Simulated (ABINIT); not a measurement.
Two runs on TePb (Fm-3m).

```
Te Pb
1.0
     0.00000    3.23100    3.23100
     3.23100    0.00000    3.23100
     3.23100    3.23100    0.00000
Te Pb
1 1
Direct
  0.50000 0.50000 0.50000
  0.00000 0.00000 0.00000
```

The cell and positions come from the Crystallography Open Database and are kept as given unless a step says otherwise. Spin-orbit coupling is left out unless a run names it.

The first (ABINIT, G0W0 on LDA, norm-conserving files, 4×4×4 mesh, 50 bands, screening to 87.1 eV, Godby-Needs plasmon pole) moved the gap on the mesh from 0.65 eV to 0.72 eV.

Q: What gap does the second give (ABINIT, QSGW on LDA, norm-conserving files, 4×4×4 mesh, 50 bands, screening to 87.1 eV, Godby-Needs plasmon pole, carried to self-consistency)?

0.80 eV, that is +0.08 eV from the first. Updating levels and orbitals weakens the screening, and without vertex terms the gap overshoots.

The 4×4×4 mesh is coarse for this cell, which bears on the long-range parts of exchange and screening.

Where an edge is built on 6p states of lead, bismuth or thallium, scalar-relativistic gaps usually stand too wide, by a few tenths to over one eV.

Wall times in the study that this comes from, which may hold more runs than are used here (ABINIT, LDA, TePb, 2 atoms, cutoff 39 Ha), all on 8 MPI ranks of Arm Neoverse V1, shared host:

| run | k-mesh | bands | screening cutoff | frequencies | runs | wall time |
| --- | --- | --- | --- | --- | --- | --- |
| SCF | 6×6×6 | – | – | – | 1 | 15 s |
| states at fixed density | 4×4×4 | 54 | – | – | 1 | 9.6 s |
| screening | 4×4×4 | 50 | 3.2 Ha | plasmon pole | 1 | 11 s |
| G0W0 self-energy | 4×4×4 | 50 | 3.2 Ha | plasmon pole | 1 | 4.9 s |
| QSGW self-energy, one cycle | 4×4×4 | 50 | 3.2 Ha | plasmon pole | 5 | 69 to 71 s each |
| screening, one cycle | 4×4×4 | 50 | 3.2 Ha | plasmon pole | 8 | 4.5 to 9.3 s each |

Each time is that of one step. Some steps read the files of earlier runs, which need not all be listed here.

[Paths, hosts, dates, memory and timing lines, banners, echoed tables and standing remarks are left out of the program output.]

[Logs are printed without paths, hosts, clocks, repeated set-up lines and the standing remarks that a program may print on its own settings, such as how far it seeks lower states.]

[Runs of the session that timed out or met a known fault of the program may be left out.]

[Hosts, paths, dates, database ids (printed as entryN), source tags and the programs' standing remarks are cut or masked in the printed files.]

[G0W0 gaps are taken among the corrected bands and points alone; a level outside them can change the order at an edge.]

[Where the unnamed code stands beside ABINIT at settings called matched, ABINIT's density can come from a denser mesh and the files from another edition; pairs whose starting gaps differed by over 0.03 eV were left out, so agreement reads better than it is.]
